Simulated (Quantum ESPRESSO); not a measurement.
# BP (F-43m): the LO frequency by hand

How high does the longitudinal optical mode of BP (F-43m) lie, given the transverse one, the Born charge and ε∞?

Program: Quantum ESPRESSO 7.5. Level of theory: DFT PBE, scalar-relativistic, plane waves, GBRV ultrasoft pseudopotentials. Results are calculated unless marked as measured.

## (1) The relaxed structure

It takes space group F-43m (No. 216, cubic). The conventional cell has a = 4.546 Å, b = 4.546 Å, c = 4.546 Å, α = 90.00°, β = 90.00°, γ = 90.00°. Nearest to B lie 4 P at 1.97 Å. Nearest to P lie 4 B at 1.97 Å. Farther neighbours are not listed.

Coordinates:

```
CELL_PARAMETERS angstrom
-2.27303 0.00000 2.27303
0.00000 2.27303 2.27303
-2.27303 2.27303 0.00000
ATOMIC_POSITIONS crystal
B 0.00000 0.00000 0.00000
P 0.25000 0.25000 0.25000
```

This is the cell after its relaxation at this level of theory, not the database cell from which that began.

## (2) What the response run gave

A linear-response run on the relaxed cell, with the response to an electric field; only its zone-centre results are used. Cutoff 50 Ry, k mesh 12×12×12.

The program printed:

```text
[banners, grids, parts of the stress and lines that vanish by symmetry left out]
Program PHONON v.7.5
     Reading xml data from directory:

[...]
Exchange-correlation= PBE
                           (   1   4   3   4   0   0   0)
[...]
kinetic-energy cut-off    =      50.0000  Ry
     charge density cut-off    =     400.0000  Ry
     convergence threshold     =      1.0E-18
[...]
Exchange-correlation= PBE
                           (   1   4   3   4   0   0   0)
[...]
q = (   0.0000000   0.0000000   0.0000000 )
     25 Sym.Ops. (with q -> -q+G )
     G cutoff =  747.7723  (  21547 G-vectors)     FFT grid: ( 40, 40, 40)
     G cutoff =  373.8861  (   7631 G-vectors)  smooth grid: ( 27, 27, 27)
     number of k points=    72
[...]
Mode symmetry, T_d (-43m)  point group:
[...]
Dielectric constant
[...]
End of electric fields calculation
          Dielectric constant in cartesian axis
          (       9.177317609      -0.000000000       0.000000000 )
          (      -0.000000000       9.177317609      -0.000000000 )
          (      -0.000000000      -0.000000000       9.177317609 )
          Effective charges (d Force / dE) in cartesian axis without acoustic sum rule applied (asr)
           atom    1  B     Mean Z*:       -0.49383
      Ex  (       -0.49383        0.00000        0.00000 )
      Ey  (        0.00000       -0.49383       -0.00000 )
      Ez  (        0.00000       -0.00000       -0.49383 )
           atom    2  P     Mean Z*:        0.48999
      Ex  (        0.48999       -0.00000       -0.00000 )
      Ey  (       -0.00000        0.48999        0.00000 )
      Ez  (       -0.00000        0.00000        0.48999 )
          Effective charges Sum: Mean:       -0.00383
[...]
Effective charges (d Force / dE) in cartesian axis with asr applied:
           atom    1  B     Mean Z*:       -0.49191
[...]
atom    2  P     Mean Z*:        0.49191
[...]
Representation #   1 modes #   1   2   3
[...]
End of self-consistent calculation
     Convergence has been achieved
     Representation #   2 modes #   4   5   6
[...]
End of self-consistent calculation
     Convergence has been achieved
[...]
Dielectric constant in cartesian axis
          (       9.177317609      -0.000000000       0.000000000 )
          (      -0.000000000       9.177317609      -0.000000000 )
          (      -0.000000000      -0.000000000       9.177317609 )
          Effective charges (d Force / dE) in cartesian axis without acoustic sum rule applied (asr)
           atom    1  B     Mean Z*:       -0.49383
      Ex  (       -0.49383        0.00000        0.00000 )
      Ey  (        0.00000       -0.49383       -0.00000 )
      Ez  (        0.00000       -0.00000       -0.49383 )
           atom    2  P     Mean Z*:        0.48999
      Ex  (        0.48999       -0.00000       -0.00000 )
      Ey  (       -0.00000        0.48999        0.00000 )
      Ez  (       -0.00000        0.00000        0.48999 )
          Effective charges Sum: Mean:       -0.00383
[...]
Effective charges (d Force / dE) in cartesian axis with asr applied:
           atom    1  B     Mean Z*:       -0.49191
[...]
atom    2  P     Mean Z*:        0.49191
[...]
q = (    0.000000000   0.000000000   0.000000000 )
[...]
freq (    1) =       0.042900 [THz] =       1.430974 [cm-1]
     freq (    2) =       0.042900 [THz] =       1.430974 [cm-1]
     freq (    3) =       0.042900 [THz] =       1.430974 [cm-1]
     freq (    4) =      23.986510 [THz] =     800.103841 [cm-1]
     freq (    5) =      23.986510 [THz] =     800.103841 [cm-1]
     freq (    6) =      23.986510 [THz] =     800.103841 [cm-1]
[...]
Mode symmetry, T_d (-43m)  point group:
     freq (   1-   3) =          1.4  [cm-1]   --> T_2  G_15 P_4   I+R
     freq (   4-   6) =        800.1  [cm-1]   --> T_2  G_15 P_4   I+R

   JOB DONE.
```

| quantity | value |
| --- | --- |
| cell volume Ω (Å³) | 23.488 |
| mass of B (u) | 10.810 |
| mass of P (u) | 30.974 |
| Born charge of B, raw (e) | -0.494 |
| Born charge of P, raw (e) | 0.490 |
| ε∞ | 9.177 |
| ω(TO) after the sum rule (cm⁻¹) | 800.1 |

## (3) The calculation

The charges must sum to zero over the cell; taking off their mean, -0.002 e, leaves Z* = -0.492 e on B. In the polar mode B moves against P, so the reduced mass is μ = 10.81 × 30.97 / 41.78 = 8.013 u.

A longitudinal wave builds up a field that adds to the restoring force: ω(LO)² = ω(TO)² + 4π Z*² / (μ Ω ε∞), in Hartree atomic units. With μ = 14607 electron masses and Ω = 158.51 bohr³ the second term is 1.4310e-07 Ha², or 6893 cm⁻² (1 Ha = 219474.6 cm⁻¹).

So ω(LO) = √(640160 + 6893) = 804.4 cm⁻¹, and by the Lyddane-Sachs-Teller relation ε₀ = ε∞ (ω(LO)/ω(TO))² = 9.28.

## (4) Check against the program

The analysis program adds the same non-analytic term to the full matrix, here for q along (1 0 0).

The program printed:

```text
[banner, memory and clock lines left out]
Program DYNMAT v.7.5

     Reading Dynamical Matrix from file g.dyn
     ...Force constants read
     ...epsilon and Z* read

     Polarizability (A^3 units)
     multiply by 0.268401 for Clausius-Mossotti correction
        15.284389   -0.000000   -0.000000
        -0.000000   15.284389   -0.000000
         0.000000   -0.000000   15.284389

     IR activities are in (D/A)^2/amu units

# mode   [cm-1]    [THz]      IR
    1      0.00    0.0000    0.0000
    2      0.00    0.0000    0.0000
    3      0.00    0.0000    0.0000
    4    800.10   23.9864    0.6967
    5    800.10   23.9864    0.6967
    6    804.39   24.1152    0.6967
```

ε₀ comes from the program's run without a direction of q.

| quantity | by hand | program |
| --- | --- | --- |
| ω(LO) (cm⁻¹) | 804.4 | 804.4 |
| ε₀ | 9.28 | 9.28 |

## (5) What came out

```json
{
 "TO mode": "800.1 cm⁻¹",
 "LO mode": "804.4 cm⁻¹",
 "static dielectric constant": "9.276"
}
```

In words: The LO mode of BP (F-43m) lies at 804 cm⁻¹, 4 cm⁻¹ above the TO mode; the formula meets the program within 0.1 cm⁻¹, as it must for a cubic crystal with one polar mode. ω(LO)² − ω(TO)² goes with Z*²/ε∞: an error of 5 % in ε∞ would move the LO mode by 0.2 cm⁻¹, and semilocal functionals tend to overestimate ε∞. These are harmonic values at zero temperature, at the volume of this functional, for the structure held cubic; stability elsewhere in the zone is no part of this calculation.

Measured cost of this study's runs, whether or not they are used above (PBE, BP, 2 atoms, k-mesh 12×12×12, cutoff 50 Ry), on shared hosts:

| program | run | hardware | runs | wall time |
| --- | --- | --- | --- | --- |
| Quantum ESPRESSO's pw.x | SCF | 4 MPI ranks of Intel Xeon 6975P-C (Granite Rapids) | 1 | 3.4 s |
| Quantum ESPRESSO's ph.x | phonons by linear response | 4 MPI ranks of Intel Xeon 6975P-C (Granite Rapids) | 1 | 29 s |
| Quantum ESPRESSO's dynmat.x | zone-centre modes, IR and Raman | 1 thread of Intel Xeon 6975P-C (Granite Rapids) | 2 | 0.65 to 0.68 s each |

Each time is that of one step. Some steps read the files of earlier runs, which need not all be listed here.

[Host names and launcher messages were left out of these logs when they were recorded.]

[Logs are printed without paths, hosts, clocks, repeated set-up lines and the standing remarks that a program may print on its own settings, such as how far it seeks lower states.]

[Hosts, paths, dates, database ids (printed as entryN), source tags and the programs' standing remarks are cut or masked in the printed files.]
